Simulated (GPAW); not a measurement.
Computed results, one entry a study. Some values are withheld and marked by numbers in brackets.

**A 7-layer slab of Au(111) in an electric field**

The cell holds 7 atoms: 7 Au. Cell: a = 2.885 Å, b = 2.885 Å, c = 32.134 Å, α = 90.0°, β = 90.0°, γ = 60.0°. Vacuum lies along c.

```xyz
7
Lattice="2.8850 0.0000 0.0000 1.4425 2.4985 0.0000 0.0000 0.0000 32.1335" Properties=species:S:1:pos:R:3
Au    0.0000    0.0000    9.0000
Au    1.4425    0.8328   11.3556
Au    2.8850    1.6657   13.7112
Au    0.0000    0.0000   16.2027
Au    1.4425    0.8328   18.6903
Au    2.8850    1.6657   21.1605
Au    0.0000    0.0000   23.6921
```

```
method                                         : GPAW, PAW setups; slab in vacuum (and 2 further levels or steps)
program                                        : GPAW 26.7.0
settings of one run                            : mode pw, cutoff 400 eV, PBE, k mesh (13, 13), fermi-dirac smearing, smearing width 0.1 eV, nbands 160, dipole on, probe 6.8 Å
cost                                           : 9 runs, 3.5 h in all on 1 thread of Arm Neoverse V2, shared host (the runs of this entry)
notes                                          : The measured value for this face is 5.33 eV (as compiled in ”Properties of real metallic surfaces: Effects of density functional semilocality and van der Waals nonlocality”, 2017, arxiv:1702.08515); the relaxed upper face lies 0.075 eV under it with PBE. Measured work functions scatter by a tenth of an eV or more between methods. The clean face reconstructs (W and Mo (100) only when cold), while this slab is an unreconstructed 1×1 cell, so the two are not the same surface. The in-plane lattice was kept as typed, which isn’t the functional’s own and leaves some strain; spin-orbit coupling and temperature are left out.
work function, upper and lower face            : 5.255 and 5.137 eV
dipole along the normal                        : -0.00501 e Å
induced dipole per field                       : [1]
out-of-plane polarisability per area, α/(ε0 A) : 17.7 Å
```

Fill in the bracketed values.

[1] induced dipole per field (Au(111)): 0.705 e Å per V/Å. The field induces 0.705 e Å per V/Å, a polarisable thickness α/(ε0 A) of 17.7 Å beside 14.7 Å between the outermost nuclei. A perfect conductor would give the distance between its two image planes; a dielectric of thickness t gives t(1 - 1/ε).

[Logs are printed without paths, hosts, clocks, repeated set-up lines and the standing remarks that a program may print on its own settings, such as how far it seeks lower states.]

[Hosts, paths, dates, database ids (printed as entryN), source tags and the programs' standing remarks are cut or masked in the printed files.]
